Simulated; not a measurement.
# Sb_Si in SiC (F-43m), charge −1

Wanted: the geometry of Sb_Si at charge −1 in SiC (F-43m), and the states that it brings. We take a cell of 54 host atoms with 1 Si taken out and 1 Sb put in.

Program: an electronic-structure code. Level of theory: plane-wave PAW DFT, r2SCAN; relaxation and single points of a defect supercell at fixed charge in a uniform background. Results are calculated unless marked as measured.

## Step 1: Set-up

The cell holds 54 atoms: 26 Si, 27 C and 1 Sb. Cell: a = 9.242 Å, b = 9.242 Å, c = 9.242 Å, α = 60.0°, β = 60.0°, γ = 60.0°. It derives from SiC (space group F-43m). Nearest the centre at fractional (0.333, 0.667, 0.667): Sb35 at 0.00 Å, C30 at 1.89 Å, C34 at 1.89 Å, C36 at 1.89 Å, C18 at 1.89 Å, Si25 at 3.08 Å, Si23 at 3.08 Å, Si13 at 3.08 Å. The cell carries charge −1.

Structure file:

```xyz
54
Lattice="0.0000 6.5349 6.5349 6.5349 0.0000 6.5349 6.5349 6.5349 0.0000" Properties=species:S:1:pos:R:3 pbc="T T T"
Si    0.0000    0.0000    0.0000
C     1.0891    1.0891    1.0891
Si    2.1783    2.1783    0.0000
C     3.2674    3.2674    1.0891
Si    4.3566    4.3566    0.0000
C     5.4457    5.4457    1.0891
Si    2.1783    0.0000    2.1783
C     3.2674    1.0891    3.2674
Si    4.3566    2.1783    2.1783
C     5.4457    3.2674    3.2674
Si    6.5349    4.3566    2.1783
C     7.6240    5.4457    3.2674
Si    4.3566    0.0000    4.3566
C     5.4457    1.0891    5.4457
Si    6.5349    2.1783    4.3566
C     7.6240    3.2674    5.4457
Si    8.7132    4.3566    4.3566
C     9.8023    5.4457    5.4457
Si    0.0000    2.1783    2.1783
C     1.0891    3.2674    3.2674
Si    2.1783    4.3566    2.1783
C     3.2674    5.4457    3.2674
Si    4.3566    6.5349    2.1783
C     5.4457    7.6240    3.2674
Si    2.1783    2.1783    4.3566
C     3.2674    3.2674    5.4457
Si    4.3566    4.3566    4.3566
C     5.4457    5.4457    5.4457
Si    6.5349    6.5349    4.3566
C     7.6240    7.6240    5.4457
Si    4.3566    2.1783    6.5349
C     5.4457    3.2674    7.6240
Si    6.5349    4.3566    6.5349
C     7.6240    5.4457    7.6240
Sb    8.7132    6.5349    6.5349
C     9.8023    7.6240    7.6240
Si    0.0000    4.3566    4.3566
C     1.0891    5.4457    5.4457
Si    2.1783    6.5349    4.3566
C     3.2674    7.6240    5.4457
Si    4.3566    8.7132    4.3566
C     5.4457    9.8023    5.4457
Si    2.1783    4.3566    6.5349
C     3.2674    5.4457    7.6240
Si    4.3566    6.5349    6.5349
C     5.4457    7.6240    7.6240
Si    6.5349    8.7132    6.5349
C     7.6240    9.8023    7.6240
Si    4.3566    4.3566    8.7132
C     5.4457    5.4457    9.8023
Si    6.5349    6.5349    8.7132
C     7.6240    7.6240    9.8023
Si    8.7132    8.7132    8.7132
C     9.8023    9.8023    9.8023
```

Screening for the image-charge correction: ε∞ = 7.06, ε0 = 10.43, computed on the host (DFPT, PBEsol, on the r2SCAN cell), and a cell off the functional's own equilibrium shifts the ionic part.

The cell's shortest repeat is 9.2 Å.

## Step 2: Relaxing the atoms, r2SCAN

Each atom starts 0.05 Å or so off its site in a random direction: a symmetric start keeps its symmetry, and would miss off-centre moves and Jahn–Teller distortions. Forces are taken on a 2×2×2 shifted mesh. The cell holds 1 electron more than the neutral one, with a uniform background that keeps it neutral on the whole.

File qm1.relax/input.yaml:

```yaml
crystal:
  lattice:
    - [0.0, 2.17829624, 2.17829624]
    - [2.17829624, 0.0, 2.17829624]
    - [2.17829624, 2.17829624, 0.0]
  atoms:
    - { symbol: Si, position: [0.0, 0.0, 0.0] }
    - { symbol: C, position: [0.25, 0.25, 0.25] }
  supercell: [3, 3, 3]
  defects: [{ substitution: { at: 34, symbol: Sb } }]
total_charge: -1
basis:
  ecutwfc: 500
  xc_grid: 2
hamiltonian:
  xc: r2scan
  pseudopotentials: { kind: paw, paw: { folder: soft_1 } }
kpoints:
  mp_grid: { grid: [2, 2, 2], shift: [0.5, 0.5, 0.5] }
scf:
  occupations: { method: fixed }
  max_iter: 60
output:
  forces: true
  charged_corrections: { epsilon: 7.06, static_epsilon: 10.43 }
relax:
  f_tol: 0.02
  max_steps: 80
  random_displacement: { amplitude: 0.05, seed: 6456 }
checkpoint:
  write: "../qm1.relax.run"
  compress: false
  write_wavefunctions: true
  write_every: 100000
```

Run with:

```sh
$ dft run input.yaml --threads 4 --pin off --max-ram 7536MiB --backend cpu --events-out ev --progress --plain --runs-dir out
```

Numbers of over 12 decimals in the logs are rounded to 6 here.

Output:

```text
[... repeated set-up lines and file paths are left out, and long positions are rounded to six places ...]
Engine: dft, x86_64-unknown-linux-gnu
Pseudopotentials: kind: paw
Pseudopotential: Si, paw, valence charge 4, recommended cutoff 500 eV (meta_gga), soft_1/Si.paw
Pseudopotential: C, paw, valence charge 4, recommended cutoff 500 eV (meta_gga), soft_1/C.paw
Pseudopotential: Sb, paw, valence charge 15, recommended cutoff 500 eV (meta_gga), soft_1/Sb.paw
Functional definition: r2SCAN
  parameter k0 = 0.174
  parameter k1 = 0.065
  parameter a1 = 4.9479
  exchange = r2scan_x(k0 = k0, k1 = k1, a1 = a1)
  correlation = r2scan_c
Crystal: 54 atoms, lattice volume = 558.142 Å³
Basis set: ecut = 500 eV, 14163 PW (Γ), exchange–correlation on 144×144×144 points (8 copies of the dense FFT grid, shifted against one another)
Bands: 168, of which v1, the nominal top of the filled ones, is band 114 counted from 1 (113 counted from 0)
Symmetry: 1 space group operations
k-points: 4 of 8 (time reversal used)
Non-local potential: Si, projectors of the file, l = 0: 2, l = 1: 2, l = 2: 1
Non-local potential: C, projectors of the file, l = 0: 2, l = 1: 2, l = 2: 1
Non-local potential: Sb, projectors of the file, l = 0: 2, l = 1: 2, l = 2: 2, l = 3: 1
PAW form: soft (Blöchl's): semilocal exchange-correlation on the pseudo side does not see the compensation charge
PAW frozen core: Si, regenerated for the run's functional (the file was generated under x = pbe(κ = 0.804, μ = 0.219515), c = pbe(β = 0.066725))
PAW frozen core: C, regenerated for the run's functional (the file was generated under x = pbe(κ = 0.804, μ = 0.219515), c = pbe(β = 0.066725))
PAW frozen core: Sb, regenerated for the run's functional (the file was generated under x = pbe(κ = 0.804, μ = 0.219515), c = pbe(β = 0.066725))
PAW one-centre angular grid: Si, 302 points (default); XC on 160 Gauss nodes
PAW one-centre angular grid: C, 302 points (default); XC on 219 of its mesh's 2255 points in the sphere
PAW one-centre angular grid: Sb, 590 points (default); XC on 160 Gauss nodes
Initial density: superposition of atomic densities (chi_scale 0.1, normalization cell, long waves kept (reshape's long-wave potential 0.02 eV rms))
Initial wavefunctions: pseudopotential atomic-orbital guess
Functional: x = r2scan, c = r2scan; τ floored in thin density (d = 2e-4 eV/Å³)
SCF iter   1: F=—  HF=-29934.221724 eV  |F-HF|=—  |Δ(HF+E_count)|=         —  Δρ=1.31e-1  dr2=1.18e2  dr2_τ=1.41e1  ethr=3.10e-3  ⟨swp⟩=5.0  Hψ=2328  notcnv=0  defer=208
preconditioner: auto → Resta (q_TF=auto, 2.350 Å⁻¹)  ε∞=3.9  [insulator: Δε(μ)=0.005 eV  Ē_g=13.653 eV  n_scr=112 (ndim 8)  ℏωp=23.2 eV  f_vac=0.000  ε∞_Penn≈3.9]
SCF iter   2: F=—  HF=-29904.871322 eV  |F-HF|=—  |Δ(HF+E_count)|=    2.94e1  Δρ=4.89e-2  dr2=1.27e1  dr2_τ=1.31e0  ethr=3.10e-3  ⟨swp⟩=3.2  Hψ=1467  notcnv=0  defer=199
SCF iter   3: F=—  HF=-29905.276763 eV  |F-HF|=—  |Δ(HF+E_count)|=   4.05e-1  Δρ=1.82e-2  dr2=1.20e0  dr2_τ=4.13e-2  ethr=3.10e-3  ⟨swp⟩=2.0  Hψ=1042  notcnv=0  defer=208
SCF iter   4: F=—  HF=-29905.526006 eV  |F-HF|=—  |Δ(HF+E_count)|=   2.49e-1  Δρ=1.86e-3  dr2=1.78e-2  dr2_τ=1.53e-3  ethr=5.25e-4  ⟨swp⟩=3.0  Hψ=924  notcnv=0  defer=208
SCF iter   5: F=—  HF=-29905.527256 eV  |F-HF|=—  |Δ(HF+E_count)|=   1.25e-3  Δρ=6.26e-4  dr2=2.86e-3  dr2_τ=1.43e-4  ethr=7.83e-6  ⟨swp⟩=3.0  Hψ=829  notcnv=0  defer=208
SCF iter   6: F=—  HF=-29905.527106 eV  |F-HF|=—  |Δ(HF+E_count)|=   1.50e-4  Δρ=1.55e-4  dr2=1.49e-4  dr2_τ=8.14e-6  ethr=1.25e-6  ⟨swp⟩=3.0  Hψ=1136  notcnv=0  defer=208
SCF iter   7: F=—  HF=-29905.527140 eV  |F-HF|=—  |Δ(HF+E_count)|=   3.44e-5  Δρ=4.23e-5  dr2=1.22e-5  dr2_τ=7.91e-7  ethr=6.54e-8  ⟨swp⟩=2.0  Hψ=915  notcnv=0  defer=208
SCF iter   8: F=-29905.527142 eV  HF=-29905.527143 eV  |F-HF|=5.78e-7  |Δ(HF+E_count)|=   2.30e-6  Δρ=1.33e-5  dr2=1.32e-6  dr2_τ=1.41e-7  ethr=4.39e-9  ⟨swp⟩=4.2  Hψ=2037  notcnv=0
SCF 1 converged in 8 iterations: F = -29905.527142 eV  dr2 = 1.32e-6
  greatest PAW one-centre occupation: 0.996 electrons in one spin orbital (limit 2), on the Sb atom at site 34 (counted from 0), in its partial waves of l = 2
relax step   1: F+E_penalty+E_count = -29905.52714198 eV  Δ(F+E_penalty+E_count) = +0.000e0 eV  max|allowed force component| = 5.251e0 eV/Å  Δτ_max = 0.0000 Å  (8 SCF iters, dr2 threshold 1.00e-5 eV, accepted)
[... the SCF cycles and remarks between the steps are left out from here to the last step ...]
relax step   2: F+E_penalty+E_count = -29908.82201891 eV  Δ(F+E_penalty+E_count) = -3.295e0 eV  max|allowed force component| = 1.280e0 eV/Å  Δτ_max = 0.1747 Å  (6 SCF iters, dr2 threshold 1.00e-4 eV, accepted)
relax step   3: F+E_penalty+E_count = -29909.35127578 eV  Δ(F+E_penalty+E_count) = -5.293e-1 eV  max|allowed force component| = 1.815e-1 eV/Å  Δτ_max = 0.0484 Å  (5 SCF iters, dr2 threshold 1.00e-4 eV, accepted)
relax step   4: F+E_penalty+E_count = -29909.35737983 eV  Δ(F+E_penalty+E_count) = -6.104e-3 eV  max|allowed force component| = 3.447e-2 eV/Å  Δτ_max = 0.0080 Å  (5 SCF iters, dr2 threshold 2.06e-6 eV, accepted)
SCF iter   1: F=—  HF=-29909.358010 eV  |F-HF|=—  |Δ(HF+E_count)|=         —  Δρ=1.72e-4  dr2=2.15e-4  dr2_τ=1.32e-4  ethr=5.37e-7  ⟨swp⟩=5.0  Hψ=1332  notcnv=0  defer=208
SCF iter   2: F=—  HF=-29909.358003 eV  |F-HF|=—  |Δ(HF+E_count)|=   6.58e-6  Δρ=8.42e-5  dr2=4.11e-5  dr2_τ=5.02e-7  ethr=9.43e-8  ⟨swp⟩=3.0  Hψ=1075  notcnv=0  defer=208
SCF iter   3: F=—  HF=-29909.357765 eV  |F-HF|=—  |Δ(HF+E_count)|=   2.39e-4  Δρ=1.93e-5  dr2=2.16e-6  dr2_τ=1.02e-7  ethr=1.80e-8  ⟨swp⟩=2.0  Hψ=780  notcnv=0  defer=193
SCF iter   4: F=-29909.357765 eV  HF=-29909.357765 eV  |F-HF|=1.27e-8  |Δ(HF+E_count)|=   2.10e-7  Δρ=4.27e-6  dr2=9.54e-8  dr2_τ=5.80e-9  ethr=4.39e-11  ⟨swp⟩=4.0  Hψ=2915  notcnv=0
SCF 5 converged in 4 iterations: F = -29909.357765 eV  dr2 = 9.54e-8
relax step   5: F+E_penalty+E_count = -29909.35776495 eV  Δ(F+E_penalty+E_count) = -3.851e-4 eV  max|allowed force component| = 7.621e-3 eV/Å  Δτ_max = 0.0017 Å  (4 SCF iters, accepted)
NSCF: frozen V_eff on 4 k-points
the band table was solved once a step of the walk had ended and its energy, with any forces and stress, was formed, with the checks that follow a solve (3904 applications of the Hamiltonian). They found nothing against the state; [...]
iter 1 solved again at ethr=4.18e-11 eV; its pass at ethr=3.10e-3 eV (dr2=9.54e-8 eV) is discarded
SCF iter   1: F=—  HF=-29909.357765 eV  |F-HF|=—  |Δ(HF+E_count)|=         —  Δρ=4.27e-6  dr2=9.54e-8  dr2_τ=5.80e-9  ethr=4.18e-11  ⟨swp⟩=1.0  Hψ=1880  notcnv=0
SCF iter   2: F=-29909.357765 eV  HF=-29909.357765 eV  |F-HF|=1.07e-8  |Δ(HF+E_count)|=   1.84e-8  Δρ=2.58e-6  dr2=3.30e-8  dr2_τ=7.01e-10  ethr=4.18e-11  ⟨swp⟩=3.8  Hψ=1674  notcnv=0
SCF 6 converged in 2 iterations: F = -29909.357765 eV  dr2 = 3.30e-8
NSCF: frozen V_eff on 4 k-points
the band table was solved once a step of the walk had ended and its energy, with any forces and stress, was formed, with the checks that follow a solve (2500 applications of the Hamiltonian). They found nothing against the state; [...]
SCF converged after 2 iterations
Free energy (F): -29909.357765 eV
Harris-Foulkes:  -29909.357765 eV  (|F-HF|=1.07e-8)
Internal energy: -29909.357765 eV  (E = F + TS)
E sigma→0 (E₀):  -29909.357765 eV
Fermi energy:    12.390816 eV
--- Per-component energies (eV) ---
  E_band       = 571.254726
  E_kinetic    = 3764.613424
  E_local      = -4474.602793  (includes V_loc(G=0)·N_el)
  E_nonlocal   = 1566.881221
  E_hartree    = 1718.618965
  E_xc         = -2791.118732
  E_vxc        = -3245.831020  (∫ρ·V_xc dr)
  E_paw        = -20792.641672  (= ΣΔE_a)
  E_vpaw       = -629.649669  (= ΣTr[D̂ρ^β])
  E_aug_tail   = 0.000429  (compensation charges beyond the density's cutoff)
  E_vtau       = 152.605160  (kinetic-family band-sum trace: ∫τ·v_τ [+ j·A + Jᵃ·Aᵃ] dr)
  E_ewald      = -8898.958508
  E_core_change = -2.150099  (= ΣΔE_core)
  E_smearing   = -0.000000  (= −TS)
  E_closure    = -0.000000  (closes the sum)
  E_deformation_potential = -18.440305  (in the stress; not in F)
  Σ components = -29909.357765   (vs F -29909.357765, Δ=0.00e0)
--- Forces (eV/Å), atoms counted from 1 ---
  atom   1  Si    -0.00202961    -0.00011227     0.00375231
  atom   2  C      0.00153580     0.00041684    -0.00129026
  [... 2 atoms left out ...]
  atom   5  Si    -0.00508130     0.00087483     0.00504335
  [... 7 atoms left out ...]
  atom  13  Si     0.00048823     0.00351856    -0.00319572
  [... 4 atoms left out ...]
  atom  18  C     -0.00073890     0.00105932     0.00172681
  [... 4 atoms left out ...]
  atom  23  Si    -0.00254936     0.00512841    -0.00574485
  [... 6 atoms left out ...]
  atom  30  C     -0.00130489     0.00118724     0.00167896
  atom  31  Si     0.00162405    -0.00425791     0.00188064
  [... 2 atoms left out ...]
  atom  34  C      0.00060435     0.00082492     0.00031532
  atom  35  Sb     0.00172539    -0.00352234    -0.00185332
  atom  36  C      0.00072872    -0.00087898    -0.00091689
  [... 16 atoms left out ...]
  atom  53  Si    -0.00085777     0.00058747     0.00424479
  [... 1 atom left out ...]
  max |Σ_I F_I| component: 4.77e-3 eV/Å
--- Charged-cell corrections in eV (Makov–Payne, q = -1.000 e, ε = 10.430) ---
  F (periodic)     = -29909.357765  (uncorrected; the corrections below are reported, never added to it)
  E_corr1          = +0.242156  (monopole, q²α_M/2εL)
  F Makov-Payne    = -29909.115609  (F + E_corr1; no measured alignment; for a localised charge, not one spread in a band: unchecked)
  no potential alignment in this run, which stands beside a crystal: run the host's input off dft write-host-input, and read the two finished runs by dft place-levels (neither reads a slab, a wire or a sheet, whose cell leaves a vacuum)
--- Band table (eV) ---
  k-point 0: bands = ["-20.1331", "-20.1330", "-20.1206", "-20.0319", [... 160 left out ...] "18.2217", "18.6514", "18.6988", "18.6989"]
  k-point 1: bands = ["-20.1331", "-20.1330", "-20.1206", "-20.0319", [... 160 left out ...] "18.3311", "18.3461", "18.5183", "18.5496"]
  [... further k-points left out ...]
--- Relaxed structure (5 steps of the walk, 5 accepted, 0 SCFs on fresh bases) ---
  F+E_penalty+E_count = -29909.35776495 eV   max|allowed force component| = 7.621e-3 eV/Å
  atoms:
    - { symbol: Si, position: [-0.000548, 5.4775624756818616e-5, 0.001327] }
    - { symbol: C, position: [0.083377, 0.083045, 0.084279] }
    [... 2 atoms left out ...]
    - { symbol: Si, position: [-0.004543, 0.005243, 0.667454] }
    [... 7 atoms left out ...]
    - { symbol: Si, position: [-0.004499, 0.666210, 0.006443] }
    [... 4 atoms left out ...]
    - { symbol: C, position: [0.060562, 0.757670, 0.758892] }
    [... 4 atoms left out ...]
    - { symbol: Si, position: [0.332312, 0.005047, 0.667056] }
    [... 6 atoms left out ...]
    - { symbol: C, position: [0.424122, 0.394047, 0.758912] }
    - { symbol: Si, position: [0.332339, 0.665820, 0.006239] }
    [... 2 atoms left out ...]
    - { symbol: C, position: [0.424124, 0.757682, 0.395301] }
    - { symbol: Sb, position: [0.332202, 0.665660, 0.666925] }
    - { symbol: C, position: [0.423055, 0.756619, 0.757831] }
    [... 16 atoms left out ...]
    - { symbol: Si, position: [0.671436, 0.665839, 0.667106] }
    [... 1 atom left out ...]
```

It took 2.3 min on 4 threads of Intel Xeon Platinum 8259CL at 2.50GHz (Skylake/Cascade Lake), shared host; peak memory 2.9 GiB.

Step by step:

```
step  energy less that of the first step (eV)  largest force component (eV/Å)
   1                                   0.0000                          5.2510
   2                                  -3.2949                          1.2797
   3                                  -3.8241                          0.1815
   4                                  -3.8302                          0.0345
   5                                  -3.8306                          0.0076
```

The atoms that moved most (Å, from the sites as typed, ahead of the random displacement, the mean shift of all atoms taken out):

```
atom      dx      dy      dz  length
 C30  -0.096   0.102  -0.096   0.170
 C34  -0.096  -0.096   0.102   0.169
 C18   0.102  -0.096  -0.095   0.169
 C36   0.088   0.088   0.088   0.153
Si21   0.008  -0.030   0.033   0.045
Si25   0.008   0.033  -0.030   0.045
 Si5   0.033  -0.029   0.008   0.045
Si47  -0.029   0.033   0.008   0.045
```

The largest force component ends at 0.0076 eV/Å, within the tolerance of 0.02 eV/Å. The energy fell by 3.83 eV, counted from the randomly displaced start.

Neighbours of Sb35 at the end:

```
atom  distance (Å)
 C30         2.050
 C34         2.050
 C18         2.050
 C36         2.058
Si33         3.105
Si17         3.105
Si29         3.105
Si51         3.124
Si47         3.125
Si13         3.125
Si25         3.125
 Si5         3.125
Si21         3.125
Si53         3.137
Si31         3.137
Si23         3.138
```

(Part 1 of 2 ends here.)

[Logs are printed without paths, hosts, clocks, repeated set-up lines and the standing remarks that a program may print on its own settings, such as how far it seeks lower states.]

[Hosts, paths, dates, database ids (printed as entryN), source tags and the programs' standing remarks are cut or masked in the printed files.]

[A defect's name tells the site on which it was built; relaxed atoms can leave that site.]

[For some hosts the program warned that the k-mesh of the response run may be too coarse for force constants and the static dielectric constant; such warnings are not shown here.]
